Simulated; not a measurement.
# Bilayer P: surface electronic structure, part 2 of 3

Aim: the bands that angle-resolved photoemission would see on bilayer P, and the vacuum level.

DFT, PBEsol, plane-wave PAW, default files, scalar-relativistic.

So far, work function, upper face (eV): step 2 (relaxing the atoms) 4.48.

## Step 3: Layer-resolved bands, DOS and potential (continued)

A(k,E), middle over k along the path and E. Zero: Fermi level.

Ten even steps from '0' (0.01 eV⁻¹) to '9' (2.35 eV⁻¹), each cell a mean:
```
776532363134641035441231233577
223344324115341152577633457852
864642122324634532411121111278
456444453221368725200000000013
001235532331268873000000000000
000002432123321110000000000000
011011101211000000000000000000
134320111231000000000000000121
411432111123100000000011135775
322143111223410024455544334112
132357643222454465555531132001
456423463222355531110024433334
963100114322248710000001331139
257421101223444572000002310163
223554420122320136300023444641
310234453222100002431134101644
021134346421223311345541003300
001223456553455565477730015000
000001223645410014568743252000
000002111351000000121243530000
000032221122000000000024300000
000210000002000000000000000000
```
Columns: k along the path (Å⁻¹) from 0 to 3.33; rows upwards: E (eV) from -7.7 to 2.50.

Peaks of A(k,E) at the labelled points: for each region the eleven nearest the zero at most, each over 6 % of that point's highest, and the highest may be left out; weight and spread sum the levels within three half widths or 0.3 eV, so near peaks share levels. Peaks of the spectral function, the first 40 of 75 rows:

```csv
point,weight on,E (eV),A (1/eV),weight near the peak,rms spread of levels (eV)
X,total,-4.6,4.426,2,0
X,total,-3.28,9.347,6,0.124
X,total,-1.7,5.114,4,0.171
X,total,-1.38,5.083,4,0.171
X,total,1.3,7.697,4,0.054
X,total,2.42,5.528,6,0.186
X,top,-4.6,1.397,0.63,0
X,top,-3.28,3.133,2.015,0.121
X,top,-1.7,1.937,1.436,0.17
X,top,-1.38,1.711,1.436,0.17
X,top,1.32,2.416,1.226,0.051
X,top,2.44,1.57,1.939,0.177
X,middle,-4.6,1.673,0.758,0
X,middle,-3.3,3.344,2.08,0.127
X,middle,-1.7,1.337,1.213,0.167
X,middle,-1.38,1.775,1.213,0.167
X,middle,1.26,3.243,1.615,0.046
X,middle,2.42,2.522,2.237,0.195
Γ,total,-2.64,3.776,4,0.222
Γ,total,-2.32,4.866,3,0.15
Γ,total,-1.26,2.384,1,0
Γ,total,0.18,3.719,3,0.193
Γ,total,0.46,3.578,4,0.27
Γ,total,0.82,4.429,3,0.179
Γ,total,1.84,2.986,2,0.131
Γ,total,2.06,3.034,2,0.131
Γ,top,-2.64,1.199,1.22,0.223
Γ,top,-2.32,1.398,0.883,0.153
Γ,top,-1.26,0.81,0.343,0
Γ,top,0.18,1.208,0.922,0.187
Γ,top,0.46,1.078,1.326,0.277
Γ,top,0.84,1.532,0.985,0.173
Γ,top,1.84,1.039,0.652,0.13
Γ,top,2.06,0.93,0.652,0.13
Γ,middle,-4.8,1.219,0.62,0.106
Γ,middle,-4.32,1.281,0.697,0.094
Γ,middle,-2.62,1.44,1.626,0.217
Γ,middle,-2.32,2.157,1.286,0.144
Γ,middle,-1.26,0.787,0.323,0
Γ,middle,0.18,1.364,1.204,0.2
```

The DOS has structure finer than the step of the table below, so its rows give means over 1 eV, whole bins alone (the curve runs from -17.8 to 2.23 eV). Peaks (eV: height): total -10.4: 4.42, -5.8: 6.05, -5.5: 5.46, -4.2: 8.06, -2.5: 5.28, -1.9: 6.30, 1.2: 4.90; P 3p -5.8: 5.36, -5.5: 4.50, -4.9: 3.46, -4.2: 6.93, -2.5: 4.29, -1.9: 5.19, 1.2: 3.54; P 3s -15.1: 1.62, -14.5: 1.70, -13.8: 2.10, -13.2: 2.86, -10.4: 2.66, -9.8: 2.44, -8.9: 1.36.

The DOS by E, zero at the Fermi level; means over each step; values in states/eV/cell:

```csv
E (eV),total,P 3p,P 3s
-17,0,0,0
-16,0.579,0.0987,0.479
-15,1.59,0.411,1.17
-14,2.11,0.606,1.49
-13,2.81,0.772,2.03
-12,0.980,0.288,0.687
-11,0.907,0.362,0.536
-10,3.48,1.40,2.05
-9,1.57,0.702,0.853
-8,0.751,0.368,0.374
-7,2.11,1.63,0.445
-6,4.24,3.77,0.398
-5,3.62,2.99,0.567
-4,4.84,4.22,0.515
-3,3.89,3.35,0.427
-2,4.71,3.89,0.686
-1,1.68,1.39,0.225
0,0.863,0.660,0.112
1,4.03,2.84,0.621
```

This run's widths, added to any smearing of the DOS itself: Gaussian 0.3 eV, Lorentzian 0.05 eV. The intensity by binding energy, zero at the Fermi level; values in % of the maximum within 13 eV:

```csv
binding energy (eV),21.2 eV,60 eV,1486.7 eV,8047.8 eV,9251.7 eV
-1,0.235,0.243,0.205,0.128,0.125
0,4.24,4.00,3.10,1.63,1.57
1,26.3,25.6,21.2,12.4,12.1
2,79.8,82.0,66.4,40.5,39.4
3,61.2,63.4,45.4,24.7,23.8
4,93.5,93.1,69.5,37.9,36.6
5,56.9,58.7,48.6,30.3,29.6
6,72.5,68.9,49.1,23.4,22.4
7,35.0,35.3,33.2,21.8,21.3
8,11.5,16.2,23.1,21.2,21.1
9,18.9,30.8,48.0,45.9,45.8
10,33.4,55.4,94.2,92.0,91.8
11,5.34,11.1,18.7,18.4,18.4
12,-,16.2,30.3,30.8,30.8
13,-,52.6,100,102,102
14,-,33.3,63.0,64.1,64.1
15,-,27.8,54.7,56.2,56.2
16,-,6.86,15.6,16.6,16.6
17,-,0.200,0.374,0.378,0.378
```

Maxima picked by a test of local sharpness, so broad peaks and shoulders can be missing; peaks within 0.45 eV of a curve's cut are left out. Valence peaks, by row, the first 40 of 66 rows:

```csv
photon energy (eV),binding energy (eV),height (% of the maximum within 13 eV),main shell,its share (%)
21.2,10.35,32.89,P 3p,78.88
21.2,9.85,34.98,P 3p,78.95
21.2,8.9,20.13,P 3p,81.86
21.2,8,11.77,P 3p,86.64
21.2,5.75,84.77,P 3p,97.65
21.2,4.85,61.47,P 3p,96.58
21.2,4.1,100,P 3p,97.75
21.2,2.5,78.77,P 3p,97.04
21.2,1.85,88.61,P 3p,97.05
21.2,0.15,5.768,P 3p,98.04
60,15.1,29.57,P 3s,72.67
60,14.4,32.11,P 3s,69.67
60,13.8,41.83,P 3s,70.53
60,13.05,53.76,P 3s,70.1
60,10.35,55.89,P 3s,58.76
60,9.85,58.51,P 3s,57.78
60,8.9,32.5,P 3s,54.18
60,8,16.6,P 3p,57.15
60,7,35.47,P 3p,82.04
60,5.75,81.94,P 3p,87.83
60,4.85,63.85,P 3p,85.17
60,4.1,100,P 3p,89.83
60,2.5,82.79,P 3p,86.32
60,1.85,89.86,P 3p,87.2
1487,15.1,58.97,P 3s,92.13
1487,14.45,61.12,P 3s,91
1487,13.8,78.73,P 3s,91.14
1487,13.05,102.6,P 3s,91.12
1487,12,30.5,P 3s,90.43
1487,10.35,93.46,P 3s,85.85
1487,9.85,100,P 3s,85.99
1487,8.9,50.04,P 3s,83.37
1487,7.25,37.28,P 3s,66.63
1487,5.55,67.87,P 3p,58.12
1487,4.85,54.46,P 3p,54.62
1487,4.15,75.66,P 3p,64.56
1487,2.5,64.33,P 3p,58.95
1487,1.85,74.23,P 3p,58.18
8048,15.1,60.82,P 3s,98.03
8048,14.45,62.38,P 3s,97.73
```

The planar mean, electrostatic potential oscillates, so the rows of the table below give means over windows of 1 Å about each position, cut where the curve ends. Its maxima inside the range that stand out by 2 % of the span (Å: eV): 8.8: -1.01, 11.2: 2.44, 13.6: -1.01. Its minima: 7.8: -16.2, 9.8: -16.3, 12.5: -16.3, 14.6: -16.2.

From the Fermi level. The planar mean, electrostatic potential by z; means over each step:

z (Å), planar mean, electrostatic potential (eV) and a bar from the least value:
```
        0        4.4 ##############################
        1        4.4 ##############################
        2        4.4 ##############################
        3        4.4 ##############################
        4        4.4 ##############################
        5        4.4 ##############################
        6        3.8 #############################
        7       -4.8 #############
        8      -11.3 ##
        9       -4.7 ##############
       10      -12.3 
       11        1.1 ########################
       12       -6.9 ##########
       13       -9.9 ####
       14       -6.0 ###########
       15      -11.0 ##
       16        2.6 ###########################
       17        4.3 ##############################
       18        4.4 ##############################
       19        4.4 ##############################
       20        4.4 ##############################
       21        4.4 ##############################
       22        4.4 ##############################
```

Shapes are the site's partial DOS without matrix elements, which overweights lines from ligand s bands. The intensity by emission energy less the core level's binding energy, zero at the Fermi level; read off at these points; values in % of the unpolarised maximum:

```csv
emission energy less the core level's binding energy (eV),P K-beta,"P K-beta, E along x","P K-beta, E along y","P K-beta, E along z","P L2,3"
-17.50,0.815,0.832,0.810,0.802,0.167
-17.00,1.08,1.10,1.05,1.09,0.262
-16.50,1.71,1.72,1.55,1.86,1.06
-16.00,3.81,3.75,3.09,4.60,19.3
-15.50,7.70,7.87,6.57,8.67,49.6
-15.00,10.7,11.5,10.4,10.0,55.0
-14.50,12.8,14.7,13.5,10.1,57.1
-14.00,15.0,16.8,16.8,11.3,66.4
-13.50,16.4,18.7,17.7,12.7,71.1
-13.00,18.5,17.1,24.0,14.3,99.5
-12.50,14.8,12.1,20.6,11.7,70.8
-12.00,10.6,7.98,15.7,8.05,30.8
-11.50,9.90,6.88,15.5,7.30,19.8
-11.00,13.2,9.83,20.5,9.15,21.1
-10.50,23.8,19.7,33.7,18.1,69.1
-10.38,26.3,22.8,35.0,21.0,80.9
-10.00,29.9,31.5,29.9,28.3,92.1
-9.50,25.2,29.2,20.8,25.5,58.5
-9.00,21.4,23.0,21.0,20.2,42.5
-8.50,19.9,21.4,18.4,19.9,33.6
-8.00,18.3,19.9,14.9,20.0,18.6
-7.50,25.7,25.9,22.2,29.1,18.0
-7.00,44.8,43.0,46.9,44.4,19.0
-6.50,66.0,65.3,81.0,51.8,12.6
-6.00,85.5,84.2,98.7,73.7,16.2
-5.88,88.5,87.1,99.8,78.7,19.7
-5.68,90.4,89.4,98.2,83.5,26.5
-5.50,88.4,88.4,94.0,82.7,29.0
-5.00,78.8,81.0,81.9,73.5,24.8
-4.50,84.5,89.4,84.7,79.5,22.7
-4.00,99.7,111,98.1,90.4,26.1
-3.88,99.7,112,96.3,90.6,23.9
-3.50,92.7,105,83.6,89.6,17.7
-3.00,85.0,90.0,69.1,95.8,18.4
-2.50,87.9,89.3,58.8,115,27.4
-2.00,87.8,84.9,36.7,142,31.5
-1.50,70.9,73.6,23.1,116,24.2
-1.00,40.3,42.0,11.7,67.3,9.97
-0.50,18.9,19.3,5.76,31.6,2.53
0.00,9.84,8.89,4.14,15.9,0.976
0.50,5.14,4.93,2.62,7.65,0.127
1.00,3.28,3.28,1.86,4.63,0.0683
```

Shapes are the site's partial DOS without matrix elements, which overweights lines from ligand s bands. Emission peaks, by row:

```csv
line,energy (eV),height (%)
P K-beta,-13,18.49
P K-beta,-10,29.96
P K-beta,-5.7,90.48
P K-beta,-3.95,100
P K-beta,-2.35,88.06
"P K-beta, E along x",-13.55,18.74
"P K-beta, E along x",-9.8,33.12
"P K-beta, E along x",-5.65,89.54
"P K-beta, E along x",-3.85,112.4
"P K-beta, E along x",-2.7,90.35
"P K-beta, E along y",-12.9,24.42
"P K-beta, E along y",-10.35,35.14
"P K-beta, E along y",-8.95,21.07
"P K-beta, E along y",-5.85,99.9
"P K-beta, E along y",-4.05,98.49
"P K-beta, E along z",-13,14.36
"P K-beta, E along z",-9.85,29.17
"P K-beta, E along z",-5.6,83.87
"P K-beta, E along z",-3.9,90.69
"P K-beta, E along z",-1.95,142.8
"P L2,3",-15.15,57.14
"P L2,3",-13.75,73.86
"P L2,3",-13,100
"P L2,3",-9.95,92.65
"P L2,3",-8.9,43.38
"P L2,3",-5.5,29.26
"P L2,3",-4.1,27.19
"P L2,3",-1.85,32.82
```

Recipe: projected DOS times atomic cross section and asymmetry factor (unpolarised light, 45° from the beam), occupied states only, Fermi edge at 77 K, a Lorentzian width of 0.05 eV growing by 0 eV per eV of binding energy, and a resolution of 0.3 eV. Each atom is damped by exp[−depth/(λ cos θ)], θ = 75° from the normal, λ from the universal curve. Curves are cut 10 eV under the photon energy, above any shell that the free atom's threshold puts out of reach, or at the lower edge of the window: 11.2 eV at 21.2 eV, 17.8 eV at 60 eV, 17.8 eV at 1486.7 eV, 17.8 eV at 8047.8 eV and 17.8 eV at 9251.7 eV. Matrix elements of the solid and inelastic losses aren't modelled, nor non-dipole terms, which matter above 3 keV.

Share of each shell in the spectrum's area (%), by photon energy:

```csv
shell,21.2 eV,60 eV,1486.7 eV,8047.8 eV,9251.7 eV
P 3s,4.9,31.0,66.6,89.5,90.6
P 3p,95.1,69.0,33.4,10.5,9.4
```

Regions along c: top from 12.9 to 18.7 Å, middle from 9.4 to 12.9 Å. The top region's edge passes close to a layer, so the weights are only a guide.

States with weight above 0.08 nearest the zero at X of the zone, within the window kept, -7.8 to 2.5 eV (levels that the program groups as degenerate share a row):

```csv
E (eV),"weight, total","weight, top","weight, middle"
-4.60,2.00,0.63,0.76
-3.33,2.00,0.48,1.10
-3.27,2.00,0.83,0.36
-3.04,2.00,0.70,0.62
-1.72,2.00,0.78,0.48
-1.37,2.00,0.66,0.73
1.24,2.00,0.41,1.23
1.34,2.00,0.82,0.38
2.41,2.00,0.53,0.99
```

States with weight above 0.08 nearest the zero at Γ of the zone, within the window kept, -7.8 to 2.5 eV (levels that the program groups as degenerate share a row):

```csv
E (eV),"weight, total","weight, top","weight, middle"
-2.34,1.00,0.29,0.45
-2.29,1.00,0.27,0.47
-1.26,1.00,0.34,0.32
-0.01,1.00,0.30,0.39
0.20,1.00,0.34,0.34
0.46,1.00,0.28,0.47
0.78,1.00,0.32,0.37
0.88,1.00,0.39,0.24
1.82,1.00,0.37,0.28
2.08,1.00,0.28,0.46
```

States with weight above 0.08 nearest the zero at Y of the zone, within the window kept, -7.8 to 2.5 eV (levels that the program groups as degenerate share a row):

```csv
E (eV),"weight, total","weight, top","weight, middle"
-5.55,2.00,0.75,0.52
-5.40,2.00,0.66,0.73
-3.46,2.00,0.48,1.10
-3.44,2.00,0.71,0.61
-2.93,2.00,0.84,0.33
-2.59,2.00,0.56,0.89
0.54,2.00,0.75,0.52
0.64,2.00,0.56,0.94
0.94,2.00,0.49,1.07
1.24,2.00,0.79,0.43
```

States with weight above 0.08 nearest the zero at S of the zone, within the window kept, -7.8 to 2.5 eV (levels that the program groups as degenerate share a row):

```csv
E (eV),"weight, total","weight, top","weight, middle"
-6.08,4.00,1.17,1.73
-5.37,4.00,1.41,1.25
-2.13,4.00,1.25,1.53
1.85,4.00,1.39,1.29
```

The largest force component on a free atom is 0.079 eV/Å. The relaxation held a dispersion term that this run leaves out, so the two needn't agree; the term doesn't enter the levels. The work function differs by 0.10 eV from that of the relaxation's coarser mesh, a measure of the mesh error. At the Fermi level the DOS is 0.75 states/eV a cell, and on the broadened curves P 3p holds 84 % of the total there.

## Step 4: Field of 0.05 V/Å

A field of 0.05 V/Å is put across the sheets, as a gate would, with the atoms held; the dipole correction keeps the images out.

File input.yaml:

```yaml
crystal:
  lattice:
    - [4.3793, 0.0, 0.0]
    - [0.0, 3.3164, 0.0]
    - [0.0, 0.0, 22.37276816]
  atoms:
    - { symbol: P, position: [0.4190247632, 0.5, 0.6568887599] }
    - { symbol: P, position: [0.0809752368, 0.0, 0.6568887599] }
    - { symbol: P, position: [0.9201979677, 0.0, 0.5618936653] }
    - { symbol: P, position: [0.5798020323, 0.5, 0.5618936653] }
    - { symbol: P, position: [0.4201979677, 0.0, 0.4381063347] }
    - { symbol: P, position: [0.0798020323, 0.5, 0.4381063347] }
    - { symbol: P, position: [0.9190247632, 0.5, 0.3431112401] }
    - { symbol: P, position: [0.5809752368, 0.0, 0.3431112401] }
kpoints:
  mp_grid: { grid: [6, 8, 1] }
  band_path:
    path:
      - [0.5, 0.0, 0.0]
      - [0.0, 0.0, 0.0]
      - [0.0, 0.5, 0.0]
      - [0.5, 0.5, 0.0]
      - [0.5, 0.0, 0.0]
    npoints: 12
scf:
  occupations: { method: fermi_dirac, width: 0.02 }
  n_extra_bands: 10
hamiltonian:
  xc: pbesol
  pseudopotentials: { kind: paw }
output:
  forces: true
  write_potential: true
  volumetric_format: []
  fatbands: true
efield:
  axis: 3
  dipole_correction: true
  amplitude: 0.05
```

Run with:

```bash
$ dft run input.yaml --threads 4 --pin off --max-ram 11264MiB --backend cpu --events-out ev --progress --plain --runs-dir out
```

Numbers of over 12 decimals in the logs are rounded to 6 here.

The log of the run:

```text
[...]
Crystal: 8 atoms, lattice volume = 324.931 Å³
Basis set: ecut = 420 eV, 6403 PW (Γ), exchange–correlation on 60×48×300 points (8 copies of the dense FFT grid, shifted against one another)
Bands: 30, of which v1, the nominal top of the filled ones, is band 20 counted from 1 (19 counted from 0)
Symmetry: 4 space group operations
k-points: 20 of 48
[...]
SCF iter   1: F=—  HF=-5920.448309 eV  |F-HF|=—  |Δ(HF+E_count)|=         —  Δρ=2.65e-2  dr2=1.54e0  ethr=3.10e-3  p=0.039 e·Å  D=2.15e-2 V/Å  ΔV_dip=-0.48 eV  dr2_dipole=7.48e-5  V_vac-E_F(+/−)=5.50/5.00 eV  ⟨swp⟩=10.6  Hψ=4304  notcnv=0
efield: sawtooth ramp at fractional position 0.9500 (placed from the atoms, in the widest stretch of the axis that holds none; the zero of the levels goes with the place), width 0.1000; the density the first Hamiltonian is built on has a dipole p = 0.039 e·Å; the dipole correction subtracts the counter field D = 2.15e-2 V/Å, which shifts the + side's vacuum level by -0.48 eV against the − side's; the planar-averaged density in the ramp window peaks in size at 4.6e-7 e/Å³
[...]
SCF iter   2: F=—  HF=-5920.127381 eV  |F-HF|=—  |Δ(HF+E_count)|=   3.21e-1  Δρ=1.42e-2  dr2=4.37e-1  ethr=3.10e-3  p=0.036 e·Å  D=1.99e-2 V/Å  ΔV_dip=-0.44 eV  dr2_dipole=8.55e-5  V_vac-E_F(+/−)=5.10/4.57 eV  ⟨swp⟩=1.0  Hψ=760  notcnv=0  defer=7
[...]
SCF iter   9: F=-5920.023466 eV  HF=-5920.023466 eV  |F-HF|=2.43e-8  |Δ(HF+E_count)|=   4.13e-8  Δρ=1.23e-6  dr2=2.14e-8  ethr=2.50e-10  p=0.037 e·Å  D=2.06e-2 V/Å  ΔV_dip=-0.46 eV  dr2_dipole=1.10e-8  V_vac-E_F(+/−)=4.62/4.11 eV  ⟨swp⟩=19.8  Hψ=5769  notcnv=0
SCF 1 converged in 9 iterations: F = -5920.023466 eV  dr2 = 2.14e-8
[...]
efield: sawtooth ramp at fractional position 0.9500 (kept from the solve that this one continues, or follows in the run), width 0.1000; the density the first Hamiltonian is built on has a dipole p = 0.037 e·Å; the dipole correction subtracts the counter field D = 2.06e-2 V/Å, which shifts the + side's vacuum level by -0.46 eV against the − side's; the planar-averaged density in the ramp window peaks in size at 3.1e-7 e/Å³
SCF converged after 9 iterations
Free energy (F): -5920.023466 eV
[...]
Internal energy: -5920.022027 eV  (E = F + TS)
E sigma→0 (E₀):  -5920.022746 eV
Entropy (-TS):   -0.001439 eV (-0.180 meV/atom)
Fermi energy:    1.281225 eV
Dipole field:    D = 0.020741 V/Å  (p = 0.037244 e·Å, saw-weighted, corrected)
Work function:   not extracted (applied field tilts the vacuum); planar V_es + V_field profile in the machine report
Levels:          The Fermi level and band energies are counted from a zero that moves with the ramp; work functions are not
[...]
--- Forces (eV/Å), atoms counted from 1 ---
  atom   1  P      0.01591849     0.00000000     0.07797035
  atom   2  P     -0.01591849     0.00000000     0.07797035
  atom   3  P      0.00240693     0.00000000     0.06207148
  atom   4  P     -0.00240693     0.00000000     0.06207148
  atom   5  P      0.00473461     0.00000000    -0.06085423
  atom   6  P     -0.00473461     0.00000000    -0.06085423
  atom   7  P      0.01503317     0.00000000    -0.07919323
  atom   8  P     -0.01503317     0.00000000    -0.07919323
  max |Σ_I F_I| component: 1.12e-5 eV/Å
--- Band table (eV; the first three rows and the last of 20) ---
  k-point 0: bands = [... 16 lower, -1.0546, -1.0135, 0.0177, 1.2729, 1.4773, 1.7438, 2.0604, 2.1646, ... 6 higher]
  k-point 1: bands = [... 16 lower, -1.4617, -0.9005, 0.1216, 1.0608, 1.6327, 2.1302, 3.0070, 3.1867, ... 6 higher]
  k-point 2: bands = [... 16 lower, -1.3232, -0.7460, -0.0561, 0.2286, 1.3828, 1.7572, 2.3393, 2.8751, ... 6 higher]
  k-point 19: bands = [... 16 lower, -0.8571, -0.8571, -0.8400, -0.8400, 3.1275, 3.1275, 3.1456, 3.1456, ... 6 higher]
```

Wall time 17 s (4 threads of Arm Neoverse V2, shared host); peak memory 0.67 GiB; 66 s of CPU time.

This step gave:

| Quantity | Value |
| --- | --- |
| free energy | -5920.0235 eV |
| energy at zero smearing | -5920.0227 eV |
| smearing term TS | 0.001439 eV |
| symmetry operations | 4 |
| dipole of the cell along the normal | 0.037 e*A |

Electronic bands along the path, in eV, zero at the Fermi level; # counts the bands kept:

```csv
point,#8,#9,#10,#11,#12,#13,#14,#15
X,-1.72,-1.71,-1.37,-1.37,1.23,1.24,1.34,1.35
halfway,-2.59,-1.38,-1.16,-1.12,0.73,1.12,1.27,1.32
Γ,-2.34,-2.29,-1.26,-0.01,0.20,0.46,0.78,0.88
halfway,-2.60,-2.03,-1.34,-1.05,0.10,0.48,1.06,1.59
Y,-2.93,-2.93,-2.59,-2.59,0.54,0.54,0.64,0.64
halfway,-2.48,-2.48,-1.91,-1.91,1.01,1.01,1.31,1.31
S,-2.14,-2.14,-2.12,-2.12,1.85,1.85,1.86,1.86
halfway,-2.51,-2.50,-1.68,-1.67,1.83,1.84,2.38,2.39
X,-1.72,-1.71,-1.37,-1.37,1.23,1.24,1.34,1.35
```

Of the bands kept, 1 crosses the Fermi level on this path.

(Part 2 of 3 ends here.)

[Logs are printed without paths, hosts, clocks, repeated set-up lines and the standing remarks that a program may print on its own settings, such as how far it seeks lower states.]

[Hosts, paths, dates, database ids (printed as entryN), source tags and the programs' standing remarks are cut or masked in the printed files.]

[Maps of the electrostatic potential energy from the program leave out the sawtooth potential of an applied field or a dipole correction, so their vacuum need not be flat; work functions include it.]
